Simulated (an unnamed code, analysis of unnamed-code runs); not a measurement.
# MgO (Fm-3m):V_O, thermodynamic levels from a 54-atom cell

Charge states of V_O in MgO (Fm-3m), set against the band edges. Model: a cell of 54 host atoms with 1 O taken out.

Program: the unnamed code. Level of theory: place-levels on PBEsol runs: charge-transition levels and formation energies with image-charge correction and potential alignment at the atomic sites; PAW set soft_1. Results are calculated unless marked as measured.

**What experiment says.**

For MgO, rocksalt (bulk crystal), “Electronic structure of alkaline earth and post-transition metal oxides” (2009, arxiv:0908.1581) quotes earlier work: band gap (literature experimental gap) 7.83 eV [Literature value based on experiment; other listed experimental values range from 7.7 to …].

**1. The starting structure**

The cell holds 53 atoms: 27 Mg and 26 O. Cell: a = 8.941 Å, b = 8.941 Å, c = 8.941 Å, α = 60.0°, β = 60.0°, γ = 60.0°. It derives from MgO (space group Fm-3m). Nearest the centre at fractional (0.500, 0.500, 0.500): Mg28 at 2.11 Å, Mg32 at 2.11 Å, Mg44 at 2.11 Å, Mg34 at 2.11 Å, Mg50 at 2.11 Å, Mg46 at 2.11 Å, O12 at 2.98 Å, O16 at 2.98 Å.

As a file:

```xyz
53
Lattice="0.0000 6.3223 6.3223 6.3223 0.0000 6.3223 6.3223 6.3223 0.0000" Properties=species:S:1:pos:R:3 pbc="T T T"
Mg    0.0000    0.0000    0.0000
O     2.1074    2.1074    2.1074
Mg    2.1074    2.1074    0.0000
O     4.2149    4.2149    2.1074
Mg    4.2149    4.2149    0.0000
O     6.3223    6.3223    2.1074
Mg    2.1074    0.0000    2.1074
O     4.2149    2.1074    4.2149
Mg    4.2149    2.1074    2.1074
O     6.3223    4.2149    4.2149
Mg    6.3223    4.2149    2.1074
O     8.4297    6.3223    4.2149
Mg    4.2149    0.0000    4.2149
O     6.3223    2.1074    6.3223
Mg    6.3223    2.1074    4.2149
O     8.4297    4.2149    6.3223
Mg    8.4297    4.2149    4.2149
O    10.5372    6.3223    6.3223
Mg    0.0000    2.1074    2.1074
O     2.1074    4.2149    4.2149
Mg    2.1074    4.2149    2.1074
O     4.2149    6.3223    4.2149
Mg    4.2149    6.3223    2.1074
O     6.3223    8.4297    4.2149
Mg    2.1074    2.1074    4.2149
O     4.2149    4.2149    6.3223
Mg    4.2149    4.2149    4.2149
Mg    6.3223    6.3223    4.2149
O     8.4297    8.4297    6.3223
Mg    4.2149    2.1074    6.3223
O     6.3223    4.2149    8.4297
Mg    6.3223    4.2149    6.3223
O     8.4297    6.3223    8.4297
Mg    8.4297    6.3223    6.3223
O    10.5372    8.4297    8.4297
Mg    0.0000    4.2149    4.2149
O     2.1074    6.3223    6.3223
Mg    2.1074    6.3223    4.2149
O     4.2149    8.4297    6.3223
Mg    4.2149    8.4297    4.2149
O     6.3223   10.5372    6.3223
Mg    2.1074    4.2149    6.3223
O     4.2149    6.3223    8.4297
Mg    4.2149    6.3223    6.3223
O     6.3223    8.4297    8.4297
Mg    6.3223    8.4297    6.3223
O     8.4297   10.5372    8.4297
Mg    4.2149    4.2149    8.4297
O     6.3223    6.3223   10.5372
Mg    6.3223    6.3223    8.4297
O     8.4297    8.4297   10.5372
Mg    8.4297    8.4297    8.4297
O    10.5372   10.5372   10.5372
```

Screening for the image-charge correction: ε∞ = 3.24, ε0 = 10.37, from a response run on this crystal (DFPT, PBEsol) at that run's own cell.

The cell's shortest repeat is 8.9 Å.

**2. The runs of each charge state**

A transition level is the Fermi level at which two charge states cost the same, so each charge needs its own total energy, at its own relaxed structure.

Random displacements of about 0.05 Å break the site symmetry at the start, so that the relaxation can reach a distorted minimum if there is one. Forces are taken at the zone centre alone. The cell holds 1 electron fewer than the neutral one, with a uniform background that keeps it neutral on the whole. The electron count is odd, so at least one spin is unpaired; this run locks the moment at 1 μB.

The sampling was tested on the host first: at the k-points planned (1x1x1 Gamma-centred) its energy lies 0.048 eV an atom from the dense-mesh value, so the final energies take a denser sampling.

One of the inputs; charge, spin and start change from state to state.

qp1_M1.relax_smeared/input.yaml

```yaml
crystal:
  lattice:
    - [0.0, 2.10743285, 2.10743285]
    - [2.10743285, 0.0, 2.10743285]
    - [2.10743285, 2.10743285, 0.0]
  atoms:
    - { symbol: Mg, position: [0.0, 0.0, 0.0] }
    - { symbol: O, position: [0.5, 0.5, 0.5] }
  supercell: [3, 3, 3]
  defects: [{ vacancy: 27 }]
total_charge: 1
basis:
  ecutwfc: 420
  xc_grid: 2
hamiltonian:
  xc: pbesol
  pseudopotentials: { kind: paw, paw: { folder: soft_1 }, xc_functional: pbe }
kpoints:
  mp_grid: { grid: [1, 1, 1] }
magnetization:
  spin_polarized: true
  initial_magnetization: 1
  spin_locking: { lock_magnetization: hard }
scf:
  occupations: { method: fermi_dirac, width: 0.01 }
  max_iter: 100
output:
  forces: true
  charged_corrections: { epsilon: 3.24, static_epsilon: 10.37 }
relax:
  f_tol: 0.01
  max_steps: 80
  random_displacement: { amplitude: 0.05, seed: 4053 }
checkpoint:
  write: "../qp1_M1.relax_smeared.run"
  compress: false
  write_wavefunctions: true
  write_every: 100000
```

On the command line:

```sh
$ dft run input.yaml --threads 4 --pin off --max-ram 11304MiB --backend cpu --events-out ev --progress --plain --runs-dir out
```

The relaxed structure is kept and the sampling changed to a 2×2×2 shifted mesh.

The run of this state that the levels use, under PBEsol:

qp1_M1.point/input.yaml

```yaml
crystal:
  checkpoint: "../qp1_M1.relax_smeared.run"
  host: checkpoint
total_charge: 1
basis:
  ecutwfc: 420
  xc_grid: 2
hamiltonian:
  xc: pbesol
  pseudopotentials: { kind: paw, paw: { folder: soft_1 }, xc_functional: pbe }
kpoints:
  mp_grid: { grid: [2, 2, 2], shift: [0.5, 0.5, 0.5] }
magnetization:
  spin_polarized: true
  initial_magnetization: 1
  spin_locking: { lock_magnetization: hard }
scf:
  occupations: { method: fermi_dirac, width: 0.01 }
  max_iter: 100
output:
  forces: true
  eigenvalues: true
  charged_corrections:
    epsilon: 3.24
    static_epsilon: 10.37
    defect_position: [0.5, 0.5, 0.5]
  eigenstates: { localisation: true }
  populations: true
  efg: {}
checkpoint:
  read: "../qp1_M1.relax_smeared.run"
  write: "../qp1_M1.point.run"
  compress: false
  write_wavefunctions: false
  write_every: 100000
```

Relaxations under PBEsol at the zone centre alone; times on 4 threads of Arm Neoverse V1, shared host:

| charge | moment (μB) | occupations | outcome | steps | largest displacement against the far atoms (Å) | time |
| --- | --- | --- | --- | --- | --- | --- |
| 0 | 0 | fermi-dirac | converged | 5 | 0.02 | 14 s |
| +1 | 1 | fermi-dirac | converged | 5 | 0.11 | 26 s |
| +2 | 0 | fermi-dirac | converged | 5 | 0.19 | 16 s |

Single points under PBEsol at a 2×2×2 shifted mesh; times on 4 threads of Arm Neoverse V1, shared host:

| charge | moment (μB) | occupations | outcome | time |
| --- | --- | --- | --- | --- |
| 0 | 0 | fermi-dirac | converged | 38 s |
| +1 | 1 | fermi-dirac | converged | 29 s |
| +2 | 0 | fermi-dirac | converged | 33 s |

Distances (Å) from the ideal centre to the nearest atoms after relaxation with PBEsol:

| charge | moment (μB) | 1. | 2. | 3. | 4. | 5. | 6. |
| --- | --- | --- | --- | --- | --- | --- | --- |
| 0 | 0 | Mg 2.13 | Mg 2.13 | Mg 2.13 | Mg 2.13 | Mg 2.13 | Mg 2.13 |
| +1 | 1 | Mg 2.21 | Mg 2.21 | Mg 2.21 | Mg 2.21 | Mg 2.22 | Mg 2.22 |
| +2 | 0 | Mg 2.29 | Mg 2.29 | Mg 2.29 | Mg 2.30 | Mg 2.30 | Mg 2.30 |

**3. place-levels, PBEsol**

A charged cell interacts with its images and the background, and its potential has another zero than the host's. place-levels removes the first by a point-charge model, screened by the static dielectric constant since the ions have relaxed around the charge, and the second by comparing potentials at atoms far from the defect.

The host is a run of the defect-free crystal in the same cutoffs, grids and k-points, so that basis and sampling errors cancel in part in the differences. The host is run in a cell of 2 atoms on a matching mesh. Its band edges are searched through the zone by a band path, so the gap is smaller than, or equal to, that on the mesh. Chemical potentials are energies per atom of O (O2 molecule), run with the same functional and cutoff.

levels.point.yaml

```yaml
host:
  run: host.point.run
states: [q0.point.run, qp1_M1.point.run, qp2.point.run]
geometry_from:
  q0.point.run: q0.relax_smeared.run
  qp1_M1.point.run: qp1_M1.relax_smeared.run
  qp2.point.run: qp2.relax_smeared.run
chemical_potentials:
  O:
    energy: -558.291301
    dataset: <sha256 of the dataset>
epsilon: 3.24
static_epsilon: 10.37
vertical:
  - { from: qp1_M1.point.run, to: qp1_M1.point_neutral.run }
  - { from: qp2.point.run, to: qp2.point_neutral.run }
```

On the command line:

```sh
$ dft place-levels levels.point.yaml -- --threads 4 --pin off --max-ram 11304MiB
```

Numbers of over 12 decimals in the logs are rounded to 6 here.

Output:

```text
[... repeated set-up lines and file paths are left out, and long positions are rounded to six places ...]
(+2/+1) 1.465 eV above the valence edge, 3.156 eV under the conduction edge
(+1/0) 2.581 eV above the valence edge, 2.040 eV under the conduction edge
formation energy of charge +2: +2.739 eV with the Fermi level at the valence edge
formation energy of charge +1: +4.204 eV with the Fermi level at the valence edge
formation energy of charge 0: +6.786 eV with the Fermi level at the valence edge
vertical +1 to 0: no energy, since no alignment is typed
  the change from vertical[0].from (qp1_M1.point.run) to vertical[0].to (qp1_M1.point_neutral.run): by its potential at epsilon 3.24 it stands at 0.500 0.500 0.501, with an rms radius of about 1.4 Å (0.8 0.8 0.8 Å across the planes of the cell's vectors); [...]
vertical +2 to 0: no energy, since no alignment is typed
  the change from vertical[1].from (qp2.point.run) to vertical[1].to (qp2.point_neutral.run): by its potential at epsilon 3.24 it stands at 0.500 0.500 0.500, with an rms radius of about 1.6 Å (0.9 0.9 0.9 Å across the planes of the cell's vectors); [...]
  edges by pbesol, gap 4.621 eV; the host is sampled to repeats of 17.88 Å
  the defect's cells are sampled to repeats of 17.88 Å, like sampling
  charge +2: -66303.3934 eV with its correction of +0.651 eV, at epsilon 10.37, aligned at sites: -0.1780 eV, mean over 21 atomic sites at or beyond 4.47 Å from the defect at [0.5000, 0.5000, 0.5000], with +0.000000 for the charge's moments and without [...]
  charge +1: -66294.0185 eV with its correction of +0.085 eV, at epsilon 10.37, aligned at sites: -0.1664 eV, mean over 21 atomic sites at or beyond 4.47 Å from the defect at [0.5000, 0.5000, 0.5000], with +0.000000 for the charge's moments and without [...]
  charge 0: +0.000 eV for its dipole among its images, +0.000 omitted
  of states[2] (qp2.point.run): it parts from the run that its charge is read beside by 2 carriers, of which the mean alone is read, by its potential at epsilon 3.24, taken for that of held ions (one typed too small widens it): that is narrow, but one of them [...]
  of states[1] (qp1_M1.point.run): its alignment with the host at atomic sites is doubtful: the cell is too small to show whether the defect's potential has decayed: take a larger one
  of states[0] (q0.point.run): its alignment with the host at atomic sites is doubtful: the cell is too small to show whether the defect's potential has decayed: take a larger one
  of vertical[1].from (qp2.point.run): it parts from the run that its charge is read beside by 2 carriers, of which the mean alone is read, by its potential at epsilon 3.24, taken for that of held ions (one typed too small widens it): that is narrow, but one [...]
```

Wall time 0.31 s (4 threads of Arm Neoverse V1, shared host).

Levels between the charges placed, in eV above the valence top:

|  | gap (eV) | (+2/+1) | (+1/0) |
| --- | --- | --- | --- |
| PBEsol | 4.62 | 1.47 | 2.58 |

Corrections by state:

| charge | moment (μB) | image terms and alignment (eV) | band filling (eV) | ε used | over the lowest of its charge, as the program ranks them, band filling apart (eV) |
| --- | --- | --- | --- | --- | --- |
| +2 | 0.0 | 0.651 | - | 10.37 | 0.000 |
| +1 | 1.0 | 0.085 | - | 10.37 | 0.000 |
| 0 | 0.0 | 0.000 | - | - | 0.000 |

The charged structures listed were also run neutral, and place-levels reads from each pair, by the potential or the spins, how wide the charge is by which they differ; that can be the carrier of either run.

| charge | rms radius (Å) | spread where it is widest against the cell (Å) | wide from (Å) | reading |
| --- | --- | --- | --- | --- |
| +2 | 1.6 | 0.93 | 1.26 | narrow |
| +1 | 1.4 | 0.83 | 1.26 | narrow |

The neutral runs of these pairs need not share the spin of the lowest neutral state, and very wide values only mean spread over the cell.

From the program's caveats on the states, each cut to its opening words:

- charge +2: it parts from the run that its charge is read beside by 2 carriers, of which the mean alone is read, by its potential at epsilon 3.24, taken for that of held [...]
- charge +2, +1 (1 μB), 0: its alignment with the host at atomic sites is doubtful: the cell is too small to show whether the defect's potential has decayed: take a larger one

The host's formation energy from the elements is -2.764 eV per atom; it sets how far the chemical potentials can move.

Limit set by the element alone; other compounds of these elements are not counted. Chemical potentials from the elements' reference states: Mg 0.00 eV, O -5.53 eV. Formation energy by charge state (Mg-rich; gap 4.62 eV):

| charge | at valence top (eV) | at conduction bottom (eV) | correction included (eV) |
| --- | --- | --- | --- |
| +2 | -2.79 | 6.45 | 0.65 |
| +1 | -1.32 | 3.30 | 0.09 |
| 0 | 1.26 | 1.26 | 0.00 |

(Fermi level (eV), lowest formation energy (eV)): (0.00, -2.79), (0.42, -1.95), (0.84, -1.11), (1.26, -0.27), (1.68, 0.36), (2.10, 0.77), (2.52, 1.20), (2.94, 1.26), (3.36, 1.26), (3.78, 1.26), (4.20, 1.26), (4.62, 1.26)

Limit set by the element alone; other compounds of these elements are not counted. Chemical potentials from the elements' reference states: O 0.00 eV, Mg -5.53 eV. Formation energies (O-rich), with the Fermi level at the valence top and at the conduction bottom (gap 4.62 eV):

| charge | at valence top (eV) | at conduction bottom (eV) | correction included (eV) |
| --- | --- | --- | --- |
| +2 | 2.74 | 11.98 | 0.65 |
| +1 | 4.20 | 8.83 | 0.09 |
| 0 | 6.79 | 6.79 | 0.00 |

Fermi level (eV), lowest formation energy (eV) and a bar from the least value:
```
     0.00       2.74 
     0.42       3.58 ######
     0.84       4.42 ############
     1.26       5.26 ###################
     1.68       5.88 #######################
     2.10       6.30 ##########################
     2.52       6.73 ##############################
     2.94       6.79 ##############################
     3.36       6.79 ##############################
     3.78       6.79 ##############################
     4.20       6.79 ##############################
     4.62       6.79 ##############################
```

**4. The same at the relaxations' own k-points**

The relaxations' own energies give the levels at their sampling, for comparison.

levels.relax_mesh.yaml

```yaml
host:
  run: host.relax.run
states: [q0.relax_smeared.run, qp1_M1.relax_smeared.run, qp2.relax_smeared.run]
chemical_potentials:
  O:
    energy: -558.291301
    dataset: <sha256 of the dataset>
```

On the command line:

```sh
$ dft place-levels levels.relax_mesh.yaml -- --threads 4 --pin off --max-ram 11304MiB
```

Output:

```text
(+2/+1) 0.956 eV above the valence edge, 3.617 eV under the conduction edge
(+1/0) 2.057 eV above the valence edge, 2.516 eV under the conduction edge
formation energy of charge +2: +2.799 eV with the Fermi level at the valence edge
formation energy of charge +1: +3.754 eV with the Fermi level at the valence edge
formation energy of charge 0: +5.811 eV with the Fermi level at the valence edge
  edges by pbesol, gap 4.573 eV; the host is sampled to repeats of 8.94 Å
[... the lines on each state left out ...]
```

It took 0.1 s on 4 threads.

Levels between neighbouring charges, in eV above the valence top:

|  | gap (eV) | (+2/+1) | (+1/0) |
| --- | --- | --- | --- |
| the zone centre alone | 4.57 | 0.96 | 2.06 |
| a 2×2×2 shifted mesh | 4.62 | 1.47 | 2.58 |

Going from the zone centre alone to a 2×2×2 shifted mesh moves the levels that carry no band-filling term by up to 0.52 eV and formation energies against the elements by up to 0.97 eV.

**5. Summary of results**

```json
{"gap of the host": "4.62 eV (PBEsol)", "level (plus 2/plus 1)": "1.47 eV above the valence top", "level (plus 1/0)": "2.58 eV above the valence top", "lowest of the charges placed, just above the valence top (0.02 eV)": "+2", "lowest of the charges placed, just below the conduction bottom (0.02 eV)": "0", "lowest formation energy at mid-gap of the charges run, Mg-rich": "0.99 eV", "lowest formation energy at mid-gap of the charges run, O-rich": "6.51 eV"}
```

What this shows: Of the charges placed (0, +1 and +2), the lowest changes at 1.47 eV (+2/+1) and 2.58 eV (+1/0) above the valence top, in a gap of 4.62 eV. Charges above +2 and below 0 were not placed, so these runs say nothing of levels that involve them. States placed: +2 at 0 μB; +1 at 1 μB; 0 at 0 μB. Other spin states or structures, where not listed, weren't placed. Going from the zone centre alone to a 2×2×2 shifted mesh moves the levels that carry no band-filling term by up to 0.52 eV and formation energies against the elements by up to 0.97 eV. The program doubts the alignment of potentials for at least one state, a sign that the cell is small. Limits: the images are only 8.9 Å apart; PBEsol makes the gap too small and tends to spread out bound carriers; where a gas molecule sets a chemical potential or the host's formation energy, its binding is uncorrected; force components of up to 0.20 eV/Å remain in a run at the final settings.

Computed beside measured:

| quantity | measured | PBEsol |
| --- | --- | --- |
| band gap (least gap of the host) (eV) | 7.83 | 4.62 (-3.21 eV) |

Measured values from arxiv:0908.1581 (2009).

Verdict: The band gap is off by -3.21 eV: a clear miss. Local and semilocal functionals usually give gaps below the measured ones. Zero-point and thermal motion shift the measured gap.

[Logs are printed without paths, hosts, clocks, repeated set-up lines and the standing remarks that a program may print on its own settings, such as how far it seeks lower states.]

[Hosts, paths, dates, database ids (printed as entryN), source tags and the programs' standing remarks are cut or masked in the printed files.]

[Where a table of states has a column of steps, it counts the stored structures, which are thinned; the runs took as many ionic steps or more.]

[A defect's name tells the site on which it was built; relaxed atoms can leave that site.]

[For some hosts the program warned that the k-mesh of the response run may be too coarse for force constants and the static dielectric constant; such warnings are not shown here.]
